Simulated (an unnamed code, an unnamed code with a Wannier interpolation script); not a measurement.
# Settings in Wannier-interpolated G0W0: MgF2 (Sellaite), part 2 of 2

How do the Wannier model and the GW settings move the interpolated bands of MgF2 (Sellaite)?

unnamed code; maximally localised Wannier functions, PBE, plane waves, PAW. Known limits of the many-body steps: not at the basis limit; coarse k mesh.

So far. Step 3 (Wannier model on 4×4×6): Near the gap the model misses directly solved bands by 5.1 meV r.m.s. and by 71 meV at most in the window tested. This tests the starting bands, not the corrections carried with them. Step 5 (G0W0: 4×4×6 mesh, 272 empty bands, screening to 150 eV): The G0W0 gap on the mesh is 11.315 eV.

### Step 6. G0W0: 2×2×3 mesh, 272 empty bands, screening to 150 eV

Level of this step: G0W0 on PBE, plane waves, PAW (unnamed code).

input.yaml reads:

```yaml
crystal:
  lattice:
    - [4.625, 0.0, 0.0]
    - [0.0, 4.625, 0.0]
    - [0.0, 0.0, 3.052]
  atoms:
    - { symbol: Mg, position: [0.0, 0.0, 0.0] }
    - { symbol: Mg, position: [0.5, 0.5, 0.5] }
    - { symbol: F, position: [0.303, 0.303, 0.0] }
    - { symbol: F, position: [0.197, 0.803, 0.5] }
    - { symbol: F, position: [0.697, 0.697, 0.0] }
    - { symbol: F, position: [0.803, 0.197, 0.5] }
kpoints:
  mp_grid: { grid: [2, 2, 3] }
hamiltonian:
  xc: pbe
scf:
  occupations: { method: fixed }
gw:
  n_empty_bands: 272
  ecut_chi: 150.0
  qp_bands: [v12, c2]
  screening: { model: contour_deformation }
```

On the command line:

```sh
$ dft run input.yaml --threads 3 --pin off --max-ram 92160MiB --backend cuda --events-out ev --progress --plain --runs-dir out --devices 1 --max-vram 13GiB
```

Numbers of over 12 decimals in the logs are rounded to 6 here.

What it wrote:

```text
GPUs: using 1 of 1 available (devices: 1).
[...]
GPU FFT provider: cuFFT
GPU libraries: cuBLAS 13.8.2, cuFFT 12.4.0, cuSOLVER 12.3.4
Crystal: 6 atoms, lattice volume = 65.284 Å³
Basis set: ecut = 420 eV, 1259 PW (Γ)
Bands: 30, of which v1, the nominal top of the filled ones, is band 24 counted from 1 (23 counted from 0)
Symmetry: 16 space group operations
[...]
k-points: 6 of 12
[...]
5    16     -0.3534   -28.5771     5.1648   -20.2927  0.8140    -3.5759    -3.4731  root ?
[...]
5    23      1.9005   -31.9113     5.2840   -23.8639  0.8166    -0.9285    -0.8630  root
     5    24      1.9005   -31.9113     5.2840   -23.8639  0.8166    -0.9285    -0.8630  root
     5    25     15.0594    -7.0007    -3.3180   -12.0220  0.8790    16.7789    16.7627  root
     5    26     15.0594    -7.0007    -3.3180   -12.0220  0.8790    16.7789    16.7627  root
[key lines of the parts left out:]
SCF converged after 6 iterations
Free energy (F): -7091.062832 eV
Fermi energy:    2.442940 eV
```

It took 15 s on 1 × NVIDIA H100 80GB HBM3 (shared by 6 runs) with 3 threads of AMD EPYC 7R13 (Zen 3), shared host; peak memory 1.1 GiB.

The G0W0 gap on the mesh is 11.339 eV.

### Step 7. G0W0: 8×8×12 mesh, 96 empty bands, screening to 75 eV

input.yaml: that of step 6 with these lines changed.

```diff
@@ -13,3 +13,3 @@
 kpoints:
-  mp_grid: { grid: [2, 2, 3] }
+  mp_grid: { grid: [8, 8, 12] }
 hamiltonian:
@@ -19,4 +19,4 @@
 gw:
-  n_empty_bands: 272
-  ecut_chi: 150.0
+  n_empty_bands: 96
+  ecut_chi: 75
   qp_bands: [v12, c2]
```

What it wrote:

```text
GPUs: using 1 of 1 available (devices: 1).
[...]
GPU FFT provider: cuFFT
GPU libraries: cuBLAS 13.8.2, cuFFT 12.4.0, cuSOLVER 12.3.4
Crystal: 6 atoms, lattice volume = 65.284 Å³
Basis set: ecut = 420 eV, 1259 PW (Γ)
Bands: 30, of which v1, the nominal top of the filled ones, is band 24 counted from 1 (23 counted from 0)
Symmetry: 16 space group operations
[...]
k-points: 105 of 768
[...]
104    16     -0.5718   -28.3497     5.2313   -20.0424  0.8184    -3.7498    -3.6479  root ?
[...]
104    23      1.9617   -31.9629     5.3578   -23.9433  0.8243    -0.7597    -0.7001  root
   104    24      1.9617   -31.9629     5.3578   -23.9433  0.8243    -0.7597    -0.7001  root
   104    25     15.7851    -7.2335    -3.6429   -13.0602  0.8875    17.9944    17.9688  root
   104    26     15.7851    -7.2335    -3.6429   -13.0602  0.8875    17.9944    17.9688  root
[key lines of the parts left out:]
SCF converged after 6 iterations
Free energy (F): -7091.070027 eV
Fermi energy:    2.439533 eV
```

It took 5.1 min on 1 × NVIDIA H100 80GB HBM3 (shared by 6 runs) with 3 threads; peak memory 1.9 GiB; 9.7 min of CPU time.

The G0W0 gap on the mesh is 11.249 eV.

### Step 8. G0W0: 4×4×6 mesh, 126 empty bands, screening to 90 eV, plasmon pole

input.yaml, the sections that differ from step 7:

```yaml
kpoints:
  mp_grid: { grid: [4, 4, 6] }
gw:
  n_empty_bands: 126
  ecut_chi: 90
  qp_bands: [v12, c2]
  screening: { model: godby_needs }
# crystal, hamiltonian, scf: as in step 7
```

What it wrote:

```text
GPUs: using 1 of 1 available (devices: 1).
[...]
GPU FFT provider: cuFFT
GPU libraries: cuBLAS 13.8.2, cuFFT 12.4.0, cuSOLVER 12.3.4
Crystal: 6 atoms, lattice volume = 65.284 Å³
Basis set: ecut = 420 eV, 1259 PW (Γ)
Bands: 30, of which v1, the nominal top of the filled ones, is band 24 counted from 1 (23 counted from 0)
Symmetry: 16 space group operations
[...]
k-points: 24 of 96
[...]
0    20      1.2215   -31.4030     5.2167   -23.4315  0.8356    -1.5639    -1.5333  root
[...]
23    23      1.9617   -31.9679     5.3290   -23.9432  0.8353    -0.7671    -0.7340  root
    23    24      1.9617   -31.9679     5.3290   -23.9432  0.8353    -0.7671    -0.7340  root
    23    25     15.7851    -7.2288    -3.6903   -13.0602  0.8936    17.9350    17.9261  root
    23    26     15.7851    -7.2288    -3.6903   -13.0602  0.8936    17.9350    17.9261  root
[key lines of the parts left out:]
SCF converged after 6 iterations
Free energy (F): -7091.070335 eV
Fermi energy:    2.439549 eV
```

The job ended after 41 s (1 × NVIDIA H100 80GB HBM3 (shared by 6 runs) with 3 threads; peak memory 1.3 GiB; 66 s of CPU time).

The G0W0 gap on the mesh is 11.249 eV.

### Step 9. Interpolated results

Times are wall times on 1 × NVIDIA H100 80GB HBM3 (shared by 6 runs) with 3 threads of AMD EPYC 7R13 (Zen 3), shared host, good to a factor of about two.

```csv
GW mesh,empty bands,cutoff (eV),frequency,gap on mesh (eV),gap over zone (eV),direct gap (eV),valence width (eV),GW time
4×4×6,272,150,contour deformation,11.315,11.315,11.315,4.523,22 s
2×2×3,272,150,contour deformation,11.339,11.341,11.341,4.516,15 s
8×8×12,96,75,contour deformation,11.249,11.249,11.249,4.509,5.1 min
4×4×6,126,90,plasmon pole,11.249,11.249,11.249,4.659,41 s
```

### Step 10. Summary of results

| Item | Value |
| --- | --- |
| 4×4×6 mesh, 272 empty bands, screening to 150 eV | 11.31 eV |
| 2×2×3 mesh, 272 empty bands, screening to 150 eV | 11.34 eV |
| 8×8×12 mesh, 96 empty bands, screening to 75 eV | 11.25 eV |
| 4×4×6 mesh, 126 empty bands, screening to 90 eV, plasmon pole | 11.25 eV |

What this shows: The largest change, −0.07 eV in the gap over the zone, comes with 8×8×12 mesh, 96 empty bands, screening to 75 eV. The first run is a reference, not a converged one, and where a row moves several settings no single cause can be named. Rows on another GW mesh add that mesh's corrections to the bands of the one model. Coarser Wannier mesh (4×4×6): the miss near the gap goes from 2 (the model on 8×8×12) to 5 meV and the total spread from 15.3 to 13.3 Å². With 2×2×3 mesh, 272 empty bands, screening to 150 eV the gap over the zone moves by +0.03 eV and that on the mesh by +0.02 eV. With 8×8×12 mesh, 96 empty bands, screening to 75 eV the gap over the zone moves by −0.07 eV and that on the mesh by −0.07 eV. With 4×4×6 mesh, 126 empty bands, screening to 90 eV, plasmon pole the gap over the zone moves by −0.07 eV and that on the mesh by −0.07 eV. Gaps over the zone and on the mesh differ where an edge lies off the mesh, or where a GW run starts from another density: the starting gap over the zone is 7.135 eV, on the GW meshes it is 7.135 eV and 7.133 eV.

[Paths, hosts, dates, memory and timing lines, banners, echoed tables and standing remarks are left out of the program output.]

[Logs are printed without paths, hosts, clocks, repeated set-up lines and the standing remarks that a program may print on its own settings, such as how far it seeks lower states.]

[Runs of the session that timed out or met a known fault of the program may be left out.]

[Hosts, paths, dates, database ids (printed as entryN), source tags and the programs' standing remarks are cut or masked in the printed files.]
